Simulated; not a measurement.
# Collinear magnetic orders of Sb2Pd

Wanted: the moments of Sb2Pd and the energy of each order that was tried.

Method: PBE; plane-wave spin-polarised DFT, collinear, default PAW files, self-consistent single point.

### Step 1. The structure

Symmetry: Pa-3, No. 205, cubic system. Conventional cell: a = 6.458 Å, b = 6.458 Å, c = 6.458 Å, α = 90.00°, β = 90.00°, γ = 90.00°. Nearest to Sb lie 3 Pd at 2.67 Å and 1 Sb at 2.89 Å. Pd has 6 Sb at 2.67 Å nearest. Farther neighbours are not listed.

### Step 2. Order 1, typed as ferro ++++

The density is converged from the given moments; the state reached depends on that start.

All moments start parallel, the simplest order.

File input.yaml:

```yaml
crystal:
  lattice:
    - [6.4584, 0.0, 0.0]
    - [0.0, 6.4584, 0.0]
    - [0.0, 0.0, 6.4584]
  atoms:
    - { symbol: Sb, position: [0.371, 0.371, 0.371] }
    - { symbol: Sb, position: [0.129, 0.629, 0.871] }
    - { symbol: Sb, position: [0.871, 0.129, 0.629] }
    - { symbol: Sb, position: [0.629, 0.871, 0.129] }
    - { symbol: Sb, position: [0.629, 0.629, 0.629] }
    - { symbol: Sb, position: [0.871, 0.371, 0.129] }
    - { symbol: Sb, position: [0.129, 0.871, 0.371] }
    - { symbol: Sb, position: [0.371, 0.129, 0.871] }
    - { symbol: Pd, position: [0.0, 0.0, 0.0], spin: 0.6 }
    - { symbol: Pd, position: [0.5, 0.0, 0.5], spin: 0.6 }
    - { symbol: Pd, position: [0.5, 0.5, 0.0], spin: 0.6 }
    - { symbol: Pd, position: [0.0, 0.5, 0.5], spin: 0.6 }
magnetization:
  spin_polarized: true
kpoints:
  mp_grid: { grid: [6, 6, 6] }
hamiltonian:
  xc: pbe
scf:
  occupations: { method: fermi_dirac, width: 0.1 }
  lower_state_search: "off"
checkpoint:
  write: ground.run
  compress: false
  write_wavefunctions: false
  write_every: 100000
output:
  write_density: true
  write_potential: true
  elf: true
  volumetric_format: npy
```

Command:

```bash
> dft run input.yaml --threads 4 --pin off --max-ram 15360MiB --backend cpu --events-out ev --progress --plain --runs-dir out
```

Numbers of over 12 decimals in the logs are rounded to 6 here.

What it wrote:

```text
Engine: dft, aarch64-unknown-linux-gnu
Pseudopotentials: kind: paw
Pseudopotential: Sb, paw, valence charge 15, recommended cutoff 420 eV (normal), Sb.paw
Pseudopotential: Pd, paw, valence charge 18, recommended cutoff 420 eV (normal), Pd.paw
Functional definition: PBE
  parameter kappa = 0.804
  parameter beta = 0.066725
  exchange = pbe_x(kappa = kappa, mu = beta*pi^2/3)
  correlation = pbe_c(beta = beta)
Crystal: 12 atoms, lattice volume = 269.386 Å³
Basis set: ecut = 420 eV, 5257 PW (Γ)
Bands: 117, of which v1, the nominal top of the filled ones, is band 96 counted from 1 (95 counted from 0)
Symmetry: 24 space group operations
Space group: Pa-3 (ITA 205), of the structure as read, at distance tolerance 6.5e-5 Å
Magnetic group: BNS 205.33 (UNI 1535), of the structure as read, at distance tolerance 6.5e-5 Å
k-points: 24 of 216
Non-local potential: Sb, projectors of the file, l = 0: 2, l = 1: 2, l = 2: 2, l = 3: 2
Non-local potential: Pd, projectors of the file, l = 0: 2, l = 1: 2, l = 2: 2, l = 3: 1
PAW form: soft (Blöchl's): semilocal exchange-correlation on the pseudo side does not see the compensation charge
PAW one-centre angular grid: Sb, 590 points (default); XC on 64 Gauss nodes
PAW one-centre angular grid: Pd, 590 points (default); XC on 64 Gauss nodes
Initial density: superposition of atomic densities (chi_scale 0.1, normalization cell)
Starting moments: Σ|m| = 2.4 μB on 4 of 12 sites
Initial wavefunctions: pseudopotential atomic-orbital guess
Functional: x = pbe(κ = 0.804, μ = 0.219515), c = pbe(β = 0.066725)
SCF iter   1: F=—  HF=-79783.045731 eV  |F-HF|=—  |Δ(HF+E_count)|=         —  Δρ=9.04e-2 (↑9.04e-2 ↓6.06e-2)  dr2=8.77e1  dr2_m=6.89e-1  M=0.032 μB ∫|m|=0.808 μB  β_m=0.30  ethr=3.10e-3  ⟨swp⟩=6.5  Hψ=21316  notcnv=0  defer=103
preconditioner: auto → Kerker (q_TF=auto, 2.579 Å⁻¹)  [metal: Δε(μ)=0.142 eV  Ē_g=8.099 eV  σ=0.100 eV  W_gap=0.34  n_scr=80 (ndim 8)  ℏωp=20.2 eV  f_vac=0.000  D(μ)=0.64/eV (n_scr^D=0)]
spin=Collinear: Kerker preconditioning applied to the charge; magnetization (m = ρ↑ − ρ↓) channel mixes plain (no charge-response kernel on spin).
SCF iter   2: F=—  HF=-79771.658785 eV  |F-HF|=—  |Δ(HF+E_count)|=    1.14e1  Δρ=2.83e-2 (↑2.83e-2 ↓1.62e-2)  dr2=4.41e0  dr2_m=3.87e-1  M=0.120 μB ∫|m|=0.497 μB  β_m=0.30  ethr=3.10e-3  ⟨swp⟩=3.3  Hψ=14384  notcnv=0  defer=388
SCF iter   3: F=—  HF=-79771.124630 eV  |F-HF|=—  |Δ(HF+E_count)|=   5.34e-1  Δρ=1.48e-2 (↑1.37e-2 ↓1.48e-2)  dr2=5.52e-1  dr2_m=2.30e-1  M=0.080 μB ∫|m|=0.348 μB  β_m=0.30  ethr=2.30e-3  ⟨swp⟩=2.0  Hψ=7129  notcnv=0  defer=402
SCF iter   4: F=—  HF=-79771.151377 eV  |F-HF|=—  |Δ(HF+E_count)|=   2.67e-2  Δρ=9.46e-3 (↑5.67e-3 ↓9.46e-3)  dr2=1.03e-1  dr2_m=1.31e-1  M=0.054 μB ∫|m|=0.257 μB  β_m=0.30  ethr=2.88e-4  ⟨swp⟩=2.0  Hψ=10236  notcnv=0  defer=402
SCF iter   5: F=—  HF=-79771.150751 eV  |F-HF|=—  |Δ(HF+E_count)|=   6.26e-4  Δρ=5.92e-3 (↑5.28e-3 ↓5.92e-3)  dr2=1.74e-2  dr2_m=7.32e-2  M=0.037 μB ∫|m|=0.206 μB  β_m=0.30  ethr=5.37e-5  ⟨swp⟩=1.5  Hψ=6088  notcnv=0  defer=402
SCF iter   6: F=—  HF=-79771.158005 eV  |F-HF|=—  |Δ(HF+E_count)|=   7.25e-3  Δρ=5.03e-3 (↑5.03e-3 ↓3.20e-3)  dr2=1.35e-2  dr2_m=4.10e-2  M=0.025 μB ∫|m|=0.164 μB  β_m=0.30  ethr=9.08e-6  ⟨swp⟩=2.5  Hψ=10458  notcnv=0  defer=402
Mixer restart at iter 6: flushing history
spin-set hold released at iteration 6 (site moments contracting): the magnetisation degrees of freedom join the quasi-Newton model from the next iteration; the mixer history was flushed
SCF iter   7: F=—  HF=-79771.161148 eV  |F-HF|=—  |Δ(HF+E_count)|=   3.14e-3  Δρ=3.42e-3 (↑3.42e-3 ↓2.76e-3)  dr2=2.11e-3  dr2_m=2.33e-2  M=0.017 μB ∫|m|=0.129 μB  β_m=0.65  ethr=7.04e-6  ⟨swp⟩=1.5  Hψ=5884  notcnv=0  defer=402
SCF iter   8: F=—  HF=-79771.167590 eV  |F-HF|=—  |Δ(HF+E_count)|=   6.44e-3  Δρ=1.01e-3 (↑1.01e-3 ↓1.33e-4)  dr2=2.73e-3  dr2_m=7.21e-4  M=-0.001 μB ∫|m|=0.034 μB  β_m=0.62  ethr=1.10e-6  ⟨swp⟩=2.5  Hψ=9915  notcnv=0  defer=402
SCF iter   9: F=—  HF=-79771.167382 eV  |F-HF|=—  |Δ(HF+E_count)|=   2.09e-4  Δρ=1.12e-4 (↑5.28e-5 ↓1.12e-4)  dr2=3.27e-5  dr2_m=1.30e-5  M=-0.003 μB ∫|m|=0.010 μB  β_m=0.76  ethr=1.10e-6  ⟨swp⟩=2.0  Hψ=7891  notcnv=0  defer=402
SCF iter  10: F=—  HF=-79771.167288 eV  |F-HF|=—  |Δ(HF+E_count)|=   9.35e-5  Δρ=2.23e-5 (↑2.23e-5 ↓2.22e-5)  dr2=1.82e-6  dr2_m=9.32e-7  M=-0.001 μB ∫|m|=0.003 μB  β_m=0.88  ethr=1.70e-8  ⟨swp⟩=2.0  Hψ=7141  notcnv=0  defer=402
SCF iter  11: F=—  HF=-79771.167291 eV  |F-HF|=—  |Δ(HF+E_count)|=   2.35e-6  Δρ=6.30e-6 (↑6.30e-6 ↓4.22e-6)  dr2=3.51e-7  dr2_m=1.21e-8  M=-0.000 μB ∫|m|=0.000 μB  β_m=0.94  ethr=9.50e-10  ⟨swp⟩=2.2  Hψ=8352  notcnv=0  defer=402
iter 12 did not close the SCF: its close was put off for a magnetic moment that had not settled (scf_convergence_deferred on its scf_iter line)
SCF iter  12: F=-79771.167291 eV  HF=-79771.167291 eV  |F-HF|=3.06e-9  |Δ(HF+E_count)|=   8.83e-8  Δρ=1.96e-6 (↑1.96e-6 ↓1.07e-6)  dr2=2.11e-8  dr2_m=2.95e-9  M=0.000 μB ∫|m|=0.000 μB  β_m=0.97  ethr=5.21e-11  ⟨swp⟩=11.0  Hψ=20825  notcnv=0
SCF iter  13: F=-79771.167291 eV  HF=-79771.167291 eV  |F-HF|=5.82e-11  |Δ(HF+E_count)|=   5.09e-9  Δρ=2.63e-7 (↑2.05e-7 ↓2.63e-7)  dr2=3.60e-10  dr2_m=8.07e-11  M=0.000 μB ∫|m|=0.000 μB  ethr=1.10e-11  ⟨swp⟩=1.0  Hψ=13060  notcnv=0
WARN: the starting moments were not kept: the SCF closed with an absolute magnetisation of 3.6e-5 μB, where they sum to 2.4 μB in size (4 sites). That is at most 0.1 of that sum. Measured as dr2_m measures the in/out step, that magnetisation stands 3.0e-11 eV from none, at or under the dr2_threshold of 1.0e-7 eV: it is no larger than a step whose dr2_m would equal this threshold. The system may hold no moment; this S [...]
SCF 1 converged in 13 iterations: F = -79771.167291 eV  dr2 = 3.60e-10
  greatest PAW one-centre occupation: 0.999 electrons in one spin orbital (limit 2), on the Pd atom at site 10 (counted from 0), in its partial waves of l = 0
SCF converged after 13 iterations
Magnetization: 0.0000 μB (96.0000 up, 96.0000 down)
Absolute magnetization: 0.0000 μB (∫|ρ↑−ρ↓|, with the PAW one-centre terms)
Spin contamination: 0.0000 ħ² per cell (⟨S²⟩ above its minimum at these occupations)
Per-site moments (μB) at R_I (Å): [(5.571075108376405e-7, 1.101410), (5.571075108340607e-7, 1.101410), (5.571075110321351e-7, 1.101410), (5.57107510799297e-7, 1.101410), (5.571075105855998e-7, 1.101410), (5.571075107994016e-7, 1.101410), (5.571075108677713e-7, 1.101410), (5.571075111233046e-7, 1.101410), (-1.6329794702341262e-6, 1.101410), (-1.6329794705886827e-6, 1.101410), (-1.6329794709095445e-6, 1.101410), (-1.6329794711590538e-6, 1.101410)]
Free energy (F): -79771.167291 eV
Harris-Foulkes:  -79771.167291 eV  (|F-HF|=5.82e-11)
Internal energy: -79771.043115 eV  (E = F + TS)
E sigma→0 (E₀):  -79771.105203 eV
Entropy (-TS):   -0.124175 eV (-10.348 meV/atom)
Fermi energy:    13.648856 eV
--- Per-component energies (eV) ---
  E_band       = -1973.919561
  E_kinetic    = 3722.320348
  E_local      = -21059.876559  (includes V_loc(G=0)·N_el)
  E_nonlocal   = 3767.432043
  E_hartree    = 9254.565212
  E_xc         = -1790.016749
  E_vxc        = -1627.633627  (∫ρ·V_xc dr)
  E_paw        = -51610.404752  (= ΣΔE_a)
  E_vpaw       = -5285.291845  (= ΣTr[D̂ρ^β])
  E_aug_tail   = 0.000843  (compensation charges beyond the density's cutoff)
  E_ewald      = -22055.063503
  E_smearing   = -0.124175  (= −TS)
  E_closure    = -0.000000  (closes the sum)
  Σ components = -79771.167291   (vs F -79771.167291, Δ=0.00e0)
--- Band table (eV; the first three rows and the last of 48) ---
  k-point 0 ↑: bands = [... 92 lower, 12.5404, 13.0674, 13.0674, 13.0674, 13.4488, 13.4488, 13.4488, 14.4246, ... 17 higher]
  k-point 1 ↑: bands = [... 92 lower, 12.0532, 12.8766, 13.1734, 13.2476, 13.2835, 13.5464, 13.9446, 14.4613, ... 17 higher]
  k-point 2 ↑: bands = [... 92 lower, 12.5784, 12.6827, 12.9012, 13.6242, 13.7005, 13.8448, 13.9338, 14.8362, ... 17 higher]
  k-point 23 ↓: bands = [... 92 lower, 13.2009, 13.2009, 13.2009, 13.2009, 13.3046, 13.3046, 13.3046, 13.3046, ... 17 higher]
```

The job ended after 41 s (4 threads of Arm Neoverse V1, shared host; peak memory 1.5 GiB; 2.6 min of CPU time).

In the SCF lines HF is the Harris–Foulkes energy and dr2 the Hartree energy of the density residual, in eV; the loop may stop once dr2 is under the threshold and the program's other checks hold. Hψ counts applications of the Hamiltonian.

The site moment vanishes on all atoms.

The run ends non-magnetic by the rule used here (no moment over 0.15 μB; the largest is 0.000).

Valence density in the ac plane at fractional y = 0.000, with atoms of Pd within 0.2 Å of it. It is the smooth field of the valence electrons, not physical close to the nuclei.

Ten steps, logarithmic in the rise over the least value, from '0' (0 e/Å³) to '9' (13 e/Å³), each cell a mean:
```
985222332211111379
763223333210001257
432123433100000123
211112332100001122
100001222110012222
100000122221112332
210000235653223443
211001368984222333
222111479996212222
233222379985211112
234322257763100011
234321123432100001
223221011222100001
122110001122210001
222100001233321112
643100001234322235
975210012233322368
996211122222212479
```
Columns run along a (6.5 Å), rows up along c (6.5 Å). Atoms in or near the plane, at fractional coordinates: Pd at (0.00, 0.00), Pd at (0.50, 0.50).

ELF in the ac plane at fractional y = 0.000, with atoms of Pd within 0.2 Å of it. It is the smooth field of the valence electrons, not physical close to the nuclei.

Ten even steps from '0' (0.10) to '9' (0.70), each cell a mean:
```
564354446986432366
653354334663112245
322454434530013333
322354445520025554
521135555421245555
530014543222454444
541012234542454334
875322256663354445
985553365365255458
854454266565234469
543455246653221247
443445323323320015
544454222456541014
555542013555553213
234430014444445322
532210035543445335
664222368744455257
365245569975453365
```
Columns run along a (6.5 Å), rows up along c (6.5 Å). Atoms in or near the plane, at fractional coordinates: Pd at (0.00, 0.00), Pd at (0.50, 0.50).

### Step 3. Run 2 (antiferro ++−−)

Opposed moments come next; the k mesh has the same density, so that energies compare.

Edit input.yaml of step 2 so:

```diff
@@ -16,4 +16,4 @@
     - { symbol: Pd, position: [0.5, 0.0, 0.5], spin: 0.6 }
-    - { symbol: Pd, position: [0.5, 0.5, 0.0], spin: 0.6 }
-    - { symbol: Pd, position: [0.0, 0.5, 0.5], spin: 0.6 }
+    - { symbol: Pd, position: [0.5, 0.5, 0.0], spin: -0.6 }
+    - { symbol: Pd, position: [0.0, 0.5, 0.5], spin: -0.6 }
 magnetization:
@@ -32,6 +32 @@
   write_every: 100000
-output:
-  write_density: true
-  write_potential: true
-  elf: true
-  volumetric_format: npy
```

What it wrote:

```text
[...]
Crystal: 12 atoms, lattice volume = 269.386 Å³
Basis set: ecut = 420 eV, 5257 PW (Γ)
Bands: 117, of which v1, the nominal top of the filled ones, is band 96 counted from 1 (95 counted from 0)
Symmetry: 4 space group operations
[...]
k-points: 80 of 216
[...]
Starting moments: Σ|m| = 2.4 μB on 4 of 12 sites
Starting magnetic order: altermagnet, d-wave, planar spin-momentum locking; spin-degenerate planes through Γ normal to [0 1 0], [1 0 0] of the run's lattice
[...]
SCF iter   1: F=—  HF=-79783.064887 eV  |F-HF|=—  |Δ(HF+E_count)|=         —  Δρ=7.67e-2 (↑7.67e-2 ↓7.67e-2)  dr2=8.78e1  dr2_m=5.77e-1  M=0.000 μB ∫|m|=0.794 μB  β_m=0.30  ethr=3.10e-3  ⟨swp⟩=6.6  Hψ=71385  notcnv=0  defer=372
[...]
SCF iter  13: F=-79771.167291 eV  HF=-79771.167291 eV  |F-HF|=1.30e-9  |Δ(HF+E_count)|=   5.05e-9  Δρ=5.34e-7 (↑5.34e-7 ↓3.80e-7)  dr2=1.93e-9  dr2_m=1.63e-10  M=-0.000 μB ∫|m|=0.000 μB  ethr=6.95e-12  ⟨swp⟩=1.0  Hψ=57904  notcnv=0
[...]
SCF 1 converged in 13 iterations: F = -79771.167291 eV  dr2 = 1.93e-9
[...]
SCF converged after 13 iterations
Magnetization: -0.0000 μB (96.0000 up, 96.0000 down)
Absolute magnetization: 0.0000 μB (∫|ρ↑−ρ↓|, with the PAW one-centre terms)
[...]
Per-site moments (μB) at R_I (Å): [(-3.235802281111632e-7, 1.101410), (-3.2358022815616945e-7, 1.101410), (3.2193481662985717e-7, 1.101410), (3.219348165536493e-7, 1.101410), (-3.235802282852755e-7, 1.101410), (-3.235802281816345e-7, 1.101410), (3.2193481628090177e-7, 1.101410), (3.2193481671387426e-7, 1.101410), (-2.2803555339684193e-6, 1.101410), (-2.280355534149187e-6, 1.101410), (2.284647237047258e-6, 1.101410), (2.2846472368531015e-6, 1.101410)]
Free energy (F): -79771.167291 eV
[...]
Internal energy: -79771.043115 eV  (E = F + TS)
E sigma→0 (E₀):  -79771.105203 eV
Entropy (-TS):   -0.124176 eV (-10.348 meV/atom)
Fermi energy:    13.648853 eV
[...]
```

Elapsed: 1.7 min, on 4 threads; peak memory 3.1 GiB.

The site moment vanishes on all atoms.

The run ends non-magnetic by the rule used here (no moment over 0.15 μB; the largest is 0.000).

### Step 4. Results

| Property | Result |
| --- | --- |
| lowest state found | non-magnetic |
| starts that kept a moment | 0 of 2 |

**Reading.** None of the 2 starts keeps a moment, so these runs find no magnetism at this level; orders in larger cells may still exist. The runs' energies spread over under 0.001 meV an atom.

To bear in mind: Only free energies at a smearing of 0.1 eV are compared; with states at the Fermi level the differences shift at zero width. Only 1 distinct collinear end states were compared; further patterns, canted and longer-period orders are not in the ranking. The cell is a database entry; whether it is the phase that this substance takes at low temperature was not checked, so the results belong to this structure alone. The program's own search for lower states was off in the run that this rests on.

[Logs and program files are shortened in this print: banners, set-up blocks, solver, clock and traceback lines can be left out without a mark of their own.]

[Logs are printed without paths, hosts, clocks, repeated set-up lines and the standing remarks that a program may print on its own settings, such as how far it seeks lower states.]

[Hosts, paths, dates, database ids (printed as entryN), source tags and the programs' standing remarks are cut or masked in the printed files.]

[Where a cell is said to come from a database of computed structures, the database is the Materials Project.]
